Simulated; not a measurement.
## EuMg2Sb2: easy axis and its convergence

Aim: the direction that the moments of EuMg2Sb2 prefer, and how far the answer is converged.

Main program and level: unnamed code; PBEsol with U = 6 eV on Eu f; plane-wave spin-polarised DFT, collinear, default PAW files, self-consistent single point.

## (1) The structure

It takes space group P-3m1 (No. 164, trigonal). Conventional cell: a = 4.695 Å, b = 4.695 Å, c = 7.724 Å, α = 90.00°, β = 90.00°, γ = 120.00°. Nearest to Eu lie 6 Sb at 3.34 Å. Mg has 4 Sb at 2.86 to 2.92 Å nearest. Nearest to Sb lie 4 Mg at 2.86 to 2.92 Å and 3 Eu at 3.34 Å. Farther neighbours are not listed.

## (2) Self-consistent state

The anisotropy is taken about the ferromagnetic state from the start «ferro +», the lowest with moments of 2 typed orders that finished; other orders were not tried. Wavevectors q are in fractions of the reciprocal vectors of the smallest cell of the crystal, not of the conventional one.

Input file input.yaml:

```yaml
crystal:
  lattice:
    - [4.695, 0.0, 0.0]
    - [-2.3475, 4.0659892708, 0.0]
    - [0.0, 0.0, 7.724]
  atoms:
    - { symbol: Eu, position: [0.0, 0.0, 0.0], spin: 7.0 }
    - { symbol: Mg, position: [0.3333333333, 0.6666666667, 0.6308] }
    - { symbol: Mg, position: [0.6666666667, 0.3333333333, 0.3692] }
    - { symbol: Sb, position: [0.6666666667, 0.3333333333, 0.7471] }
    - { symbol: Sb, position: [0.3333333333, 0.6666666667, 0.2529] }
magnetization:
  spin_polarized: true
kpoints:
  mp_grid: { grid: [8, 8, 6] }
hamiltonian:
  xc: pbesol
  hubbard: { sites: [{ species: Eu, l: f, u_eff: 6.0 }] }
scf:
  occupations: { method: fermi_dirac, width: 0.15 }
  lower_state_search: "off"
checkpoint:
  write: ground.run
  compress: false
  write_wavefunctions: false
  write_every: 100000
output:
  write_density: true
  write_potential: true
  elf: true
  volumetric_format: npy
```

Started as:

```console
> dft run input.yaml --threads 4 --pin off --max-ram 8192MiB --backend cpu --events-out ev --progress --plain --runs-dir out
```

Numbers of over 12 decimals in the logs are rounded to 6 here.

What it wrote:

```text
Eu: projections on atomic orbitals take those of the free atom [Kr 4d10] 4f7 5s2 5p6 5d0 6s2, of charge +0.00 (hamiltonian.pseudopotentials.projection_atoms); the dataset's partial waves leave at most 1.0e-3 of an orbital's norm unspanned inside its sphere
Mg: projections on atomic orbitals take those of the free atom [He] 2s2 2p6 3s2, of charge +0.00 (hamiltonian.pseudopotentials.projection_atoms); the dataset's partial waves leave at most 2.0e-8 of an orbital's norm unspanned inside its sphere
Sb: projections on atomic orbitals take those of the free atom [Kr] 4d10 5s2 5p3, of charge +0.00 (hamiltonian.pseudopotentials.projection_atoms); the dataset's partial waves leave at most 3.6e-6 of an orbital's norm unspanned inside its sphere
band count auto-derived: 46, from the close of a first SCF at 45 (N_el = 67.0; filled up to band 34; 45 by the electrons, moments and atoms)
Engine: dft, aarch64-unknown-linux-gnu
Pseudopotentials: kind: paw
Pseudopotential: Eu, paw, valence charge 17, recommended cutoff 420 eV (normal), Eu.paw
Pseudopotential: Mg, paw, valence charge 10, recommended cutoff 420 eV (normal), Mg.paw
Pseudopotential: Sb, paw, valence charge 15, recommended cutoff 420 eV (normal), Sb.paw
Functional definition: PBEsol
  exchange = pbesol_x
  correlation = pbesol_c
Crystal: 5 atoms, lattice volume = 147.450 Å³
Basis set: ecut = 420 eV, 2875 PW (Γ)
Bands: 45, of which v1, the nominal top of the filled ones, is band 34 counted from 1 (33 counted from 0)
Symmetry: 12 space group operations
Space group: P-3m1 (ITA 164), of the structure as read, at distance tolerance 5.3e-5 Å
Magnetic group: BNS 164.85 (UNI 1315), of the structure as read, at distance tolerance 5.3e-5 Å
k-points: 50 of 384
Non-local potential: Eu, projectors of the file, l = 0: 3, l = 1: 2, l = 2: 2, l = 3: 3
Non-local potential: Mg, projectors of the file, l = 0: 3, l = 1: 2, l = 2: 1
Non-local potential: Sb, projectors of the file, l = 0: 2, l = 1: 2, l = 2: 2, l = 3: 2
PAW form: soft (Blöchl's): semilocal exchange-correlation on the pseudo side does not see the compensation charge
PAW frozen core: Eu, regenerated for the run's functional, and the local potential with it (the file was generated under x = pbe(κ = 0.804, μ = 0.219515), c = pbe(β = 0.066725))
PAW frozen core: Mg, regenerated for the run's functional, and the local potential with it (the file was generated under x = pbe(κ = 0.804, μ = 0.219515), c = pbe(β = 0.066725))
PAW frozen core: Sb, regenerated for the run's functional, and the local potential with it (the file was generated under x = pbe(κ = 0.804, μ = 0.219515), c = pbe(β = 0.066725))
PAW one-centre angular grid: Eu, 590 points (default); XC on 64 Gauss nodes
PAW one-centre angular grid: Mg, 110 points (default); XC on 64 Gauss nodes
PAW one-centre angular grid: Sb, 590 points (default); XC on 64 Gauss nodes
Initial density: superposition of atomic densities (chi_scale 0.1, normalization cell)
Starting moments: Σ|m| = 7 μB on 1 of 5 sites
Initial wavefunctions: pseudopotential atomic-orbital guess
Functional: x = pbesol(κ = 0.804, μ = 0.123457), c = pbesol(β = 0.046)
SCF iter   1: F=—  HF=-25307.070552 eV  |F-HF|=—  |Δ(HF+E_count)|=         —  Δρ=1.70e-1 (↑1.70e-1 ↓1.28e-1)  dr2=5.16e0  dr2_m=2.97e1  M=7.022 μB ∫|m|=7.599 μB  β_m=1.00  ethr=3.10e-3  ⟨swp⟩=6.7  Hψ=17756  notcnv=0
preconditioner: auto → Resta (q_TF=auto, 2.392 Å⁻¹)  ε∞=4.8  [insulator: Δε(μ)=0.414 eV  Ē_g=7.571 eV  σ=0.150 eV  W_gap=0.59  n_scr=34 (ndim 8)  ℏωp=14.7 eV  f_vac=0.007  D(μ)=0.20/eV (n_scr^D=0)  ε∞_Penn≈4.8]
spin=Collinear: Resta preconditioning applied to the charge; magnetization (m = ρ↑ − ρ↓) channel mixes plain (no charge-response kernel on spin).
[...]
E_paw        = -15857.322094  (= ΣΔE_a)
  E_vpaw       = -1279.065526  (= ΣTr[D̂ρ^β])
  E_aug_tail   = -0.000009  (compensation charges beyond the density's cutoff)
  E_ewald      = -6013.720419
  E_core_change = 1.368270  (= ΣΔE_core)
  E_smearing   = -0.012504  (= −TS)
  E_closure    = -0.000000  (closes the sum)
  Σ components = -25308.269917   (vs F -25308.269917, Δ=0.00e0)
--- Band table (eV; the first three rows and the last of 100) ---
  k-point 0 ↑: bands = [... 30 lower, 5.7554, 5.8084, 6.4520, 6.4520, 7.7784, 7.7784, 7.8481, 9.2200, ... 7 higher]
  k-point 1 ↑: bands = [... 30 lower, 5.7559, 5.8084, 6.5038, 6.5038, 7.2377, 7.6637, 7.6637, 9.1823, ... 7 higher]
  k-point 2 ↑: bands = [... 30 lower, 5.7570, 5.8084, 6.3724, 6.6353, 6.6353, 7.4230, 7.4230, 9.1192, ... 7 higher]
  k-point 49 ↓: bands = [... 30 lower, 9.6325, 9.8912, 10.9257, 11.4916, 12.0146, 12.0153, 12.5893, 13.2550, ... 7 higher]
Bands: 46, of which v1, the nominal top of the filled ones, is band 34 counted from 1 (33 counted from 0)
Initial density: handed on by an earlier stage of this run
Starting moments: Σ|m| = 7 μB on 1 of 5 sites; this step starts from the density that it was given
iter 1 solved again at ethr=8.65e-7 eV; its pass at ethr=3.10e-3 eV (dr2=5.80e-4 eV) is discarded
SCF iter   1: F=—  HF=-25308.269917 eV  |F-HF|=—  |Δ(HF+E_count)|=         —  Δρ=1.96e-6 (↑1.96e-6 ↓1.38e-6)  dr2=1.94e-8  dr2_m=1.09e-9  M=7.002 μB ∫|m|=7.212 μB  β_m=0.30  ethr=8.65e-7  ⟨swp⟩=3.3  Hψ=32083  notcnv=0
eigensolver tolerance schedule: the retry pair's looser diagonalisation over-reported the residual by 29922.98 of it (diagonalisation noise at an unbounded share of the residual, at the tolerance the schedule requests for it); recorded, not acted on — ethr = c·dr2/N_el stays at c = 1.0e-1
preconditioner: auto → Resta (q_TF=auto, 2.392 Å⁻¹)  ε∞=4.5  [insulator: Δε(μ)=0.444 eV  Ē_g=7.832 eV  σ=0.150 eV  W_gap=0.62  n_scr=34 (ndim 8)  ℏωp=14.7 eV  f_vac=0.025  D(μ)=0.12/eV (n_scr^D=0)  ε∞_Penn≈4.5]
spin=Collinear: Resta preconditioning applied to the charge; magnetization (m = ρ↑ − ρ↓) channel mixes plain (no charge-response kernel on spin).
SCF iter   2: F=—  HF=-25308.269917 eV  |F-HF|=—  |Δ(HF+E_count)|=   1.54e-7  Δρ=9.18e-7 (↑9.18e-7 ↓7.93e-7)  dr2=7.14e-9  dr2_m=2.26e-10  M=7.002 μB ∫|m|=7.212 μB  β_m=0.36  ethr=2.89e-11  ⟨swp⟩=10.9  Hψ=23497  notcnv=0
SCF iter   3: F=-25308.269917 eV  HF=-25308.269917 eV  |F-HF|=3.07e-9  |Δ(HF+E_count)|=   1.64e-9  Δρ=7.90e-7 (↑7.90e-7 ↓5.98e-7)  dr2=4.62e-9  dr2_m=1.72e-10  M=7.002 μB ∫|m|=7.212 μB  ethr=1.07e-11  ⟨swp⟩=1.0  Hψ=9689  notcnv=0
SCF 2 converged in 3 iterations: F = -25308.269917 eV  dr2 = 4.62e-9
SCF converged after 17 iterations (14 of them on 45 bands)
Magnetization: 7.0025 μB (37.0012 up, 29.9988 down)
Absolute magnetization: 7.2134 μB (∫|ρ↑−ρ↓|, with the PAW one-centre terms)
Spin contamination: 0.0190 ħ² per cell (⟨S²⟩ above its minimum at these occupations)
Per-site moments (μB) at R_I (Å): [(6.939167, 1.378234), (-0.00772435, 1.177947), (-0.00772435, 1.177947), (-0.024143, 1.177947), (-0.024143, 1.177947)]
Free energy (F): -25308.269917 eV
Harris-Foulkes:  -25308.269917 eV  (|F-HF|=3.07e-9)
Internal energy: -25308.257413 eV  (E = F + TS)
E sigma→0 (E₀):  -25308.263665 eV
Entropy (-TS):   -0.012504 eV (-2.501 meV/atom)
Fermi energy:    8.027919 eV
--- Per-component energies (eV) ---
  E_band       = -1113.283267
  E_kinetic    = 917.979933
  E_local      = -8843.035243  (includes V_loc(G=0)·N_el)
  E_nonlocal   = 1406.717948
  E_hartree    = 3586.936381
  E_xc         = -507.261083
  E_vxc        = -468.935230  (∫ρ·V_xc dr)
  E_hubbard    = 0.078569  (on-site DFT+U / exact-exchange correction)
  E_vhub       = -20.817430  (the Hubbard potential's part of the band-sum identity)
  E_paw        = -15857.321760  (= ΣΔE_a)
  E_vpaw       = -1279.064931  (= ΣTr[D̂ρ^β])
  E_aug_tail   = -0.000009  (compensation charges beyond the density's cutoff)
  E_ewald      = -6013.720419
  E_core_change = 1.368270  (= ΣΔE_core)
  E_smearing   = -0.012504  (= −TS)
  E_closure    = 0.000000  (closes the sum)
  Σ components = -25308.269917   (vs F -25308.269917, Δ=0.00e0)
--- Band table (eV; the first three rows and the last of 100) ---
  k-point 0 ↑: bands = [... 30 lower, 5.7554, 5.8085, 6.4520, 6.4520, 7.7784, 7.7784, 7.8481, 9.2200, ... 8 higher]
  k-point 1 ↑: bands = [... 30 lower, 5.7559, 5.8085, 6.5038, 6.5038, 7.2377, 7.6637, 7.6637, 9.1823, ... 8 higher]
  k-point 2 ↑: bands = [... 30 lower, 5.7571, 5.8085, 6.3724, 6.6353, 6.6353, 7.4231, 7.4231, 9.1192, ... 8 higher]
  k-point 49 ↓: bands = [... 30 lower, 9.6326, 9.8912, 10.9257, 11.4916, 12.0146, 12.0154, 12.5893, 13.2550, ... 8 higher]
Occupation matrices written to <dir>
```

Run time: 24 s. Hardware: 4 threads of Arm Neoverse V2, shared host; peak memory 0.9 GiB.

In the SCF lines HF is the Harris–Foulkes energy and dr2 the Hartree energy of the density residual, in eV; the loop may stop once dr2 is under the threshold and the program's other checks hold. Hψ counts applications of the Hamiltonian.

Site moment by atom:

```csv
atom,site moment (μB)
Eu1,6.94
Mg2,-0.01
Mg3,-0.01
Sb4,-0.02
Sb5,-0.02
```

## (3) Anisotropy on a 8×8×4 mesh

Without spin–orbit coupling the computed energy does not depend on the moments' direction. This run adds it in second variation and turns the moments along several directions.

input.yaml, the sections that differ from step 2:

```yaml
crystal:
  lattice:
    - [4.695, 0.0, 0.0]
    - [-2.3475, 4.0659892708, 0.0]
    - [0.0, 0.0, 7.724]
  atoms:
    - { symbol: Eu, position: [0.0, 0.0, 0.0], spin: 6.9 }
    - { symbol: Mg, position: [0.3333333333, 0.6666666667, 0.6308] }
    - { symbol: Mg, position: [0.6666666667, 0.3333333333, 0.3692] }
    - { symbol: Sb, position: [0.6666666667, 0.3333333333, 0.7471] }
    - { symbol: Sb, position: [0.3333333333, 0.6666666667, 0.2529] }
output:
  eigenstates:
    nscf_kmesh: { grid: [8, 8, 4] }
    top_band: c102
    magnetocrystalline_anisotropy: {}
checkpoint:
  read: ground.run
# magnetization, kpoints, hamiltonian, scf: as in step 2
```

What it wrote:

```text
Warning: checkpoint.read: spin seed differs: saved …, current …; the loaded state replaces the seed-built initial guess (but the starting_ns of a DFT+U solve that opens without the state's occupation matrices), so the run may converge into the producing seed's basin, or, where the symmetry group that follows from this deck's starting moments and starting_ns does not hold the saved magnetisation, lose that magnetisation at its first build. Where atoms have moved since the state was saved, this difference can also decide whether moments are moved with them. A self-consistent run of this deck without the state starts from its starting moments and, under a DFT+U term, its starting_ns
[...]
band count auto-derived: 46 (N_el = 67.0; filled up to band 34; 45 by the electrons, moments and atoms)
[...]
Crystal: 5 atoms, lattice volume = 147.450 Å³
Basis set: ecut = 420 eV, 2875 PW (Γ)
Bands: 46, of which v1, the nominal top of the filled ones, is band 34 counted from 1 (33 counted from 0)
Symmetry: 12 space group operations
[...]
k-points: 50 of 384
[...]
Stability of the state it starts from, as read at its close in the collinear treatment: not read negative (Ritz values of 1 − χ₀K, real part plus size of imaginary part, from 0.91 to 1.0, by the mixing steps of its first SCF, on fewer bands, under the symmetry group of the SCF that read it); its run was given moments
[...]
SCF iter   3: F=-25308.269917 eV  HF=-25308.269917 eV  |F-HF|=1.16e-9  |Δ(HF+E_count)|=  3.09e-10  Δρ=5.99e-7 (↑5.99e-7 ↓4.94e-7)  dr2=3.27e-9  dr2_m=5.49e-11  M=7.002 μB ∫|m|=7.212 μB  ethr=7.20e-12  ⟨swp⟩=1.0  Hψ=9684  notcnv=0
SCF 1 converged in 3 iterations: F = -25308.269917 eV  dr2 = 3.27e-9
[...]
NSCF: frozen V_eff on 35 k-points
Magnetocrystalline anisotropy: 0 of 35 k-points coupled
Magnetocrystalline anisotropy: 35 of 35 k-points coupled
WARN: output.eigenstates.magnetocrystalline_anisotropy: its error can be most of it. The directions' energies differ by 7.11e-5 eV, and taking the induced magnetisation to first order in the spin–orbit coupling leaves an estimated error of 1.05e-4 eV. Compare self-consistent runs with magnetization.spin_orbit
SCF converged after 3 iterations
Magnetization: 7.0025 μB (37.0012 up, 29.9988 down)
Absolute magnetization: 7.2134 μB (∫|ρ↑−ρ↓|, with the PAW one-centre terms)
[...]
Per-site moments (μB) at R_I (Å): [(6.939166, 1.378234), (-0.00772453, 1.177947), (-0.00772453, 1.177947), (-0.024143, 1.177947), (-0.024143, 1.177947)]
Free energy (F): -25308.269917 eV
[...]
Internal energy: -25308.257413 eV  (E = F + TS)
E sigma→0 (E₀):  -25308.263665 eV
Entropy (-TS):   -0.012504 eV (-2.501 meV/atom)
Fermi energy:    8.027924 eV
[...]
--- Band table (eV; the first three rows and the last of 100) ---
  k-point 0 ↑: bands = [... 30 lower, 5.7554, 5.8085, 6.4520, 6.4520, 7.7785, 7.7785, 7.8481, 9.2200, ... 8 higher]
  k-point 1 ↑: bands = [... 30 lower, 5.7559, 5.8085, 6.5038, 6.5038, 7.2377, 7.6637, 7.6637, 9.1823, ... 8 higher]
  k-point 2 ↑: bands = [... 30 lower, 5.7571, 5.8085, 6.3724, 6.6353, 6.6353, 7.4231, 7.4231, 9.1192, ... 8 higher]
  k-point 49 ↓: bands = [... 30 lower, 9.6326, 9.8912, 10.9258, 11.4916, 12.0146, 12.0154, 12.5893, 13.2550, ... 8 higher]
Occupation matrices written to <dir>
```

Elapsed: 59 s, on 4 threads; peak memory 1.2 GiB.

Read from the output:

| Quantity | Value |
| --- | --- |
| free energy | -25308.2699 eV |
| gap by band count | 0.4439 eV |
| magnetization | 7.003 μB |
| symmetry operations | 12 |
| final state | ferromagnetic |
| electrons in the Hubbard shells | 6.992 electrons |
| kernel scale | 1.008 |
| Goldstone residual | 0.01695 |
| uniaxial constants K1, K2 | -0.06751, -0.003571 meV |
| K1, K2 by tetrahedra | -0.07728, -0.001716 meV |

(Continued in part 2 of 2.)

[Logs and program files are shortened in this print: banners, set-up blocks, solver, clock and traceback lines can be left out without a mark of their own.]

[Logs are printed without paths, hosts, clocks, repeated set-up lines and the standing remarks that a program may print on its own settings, such as how far it seeks lower states.]

[Hosts, paths, dates, database ids (printed as entryN), source tags and the programs' standing remarks are cut or masked in the printed files.]

[Where a cell is said to come from a database of computed structures, the database is the Materials Project.]
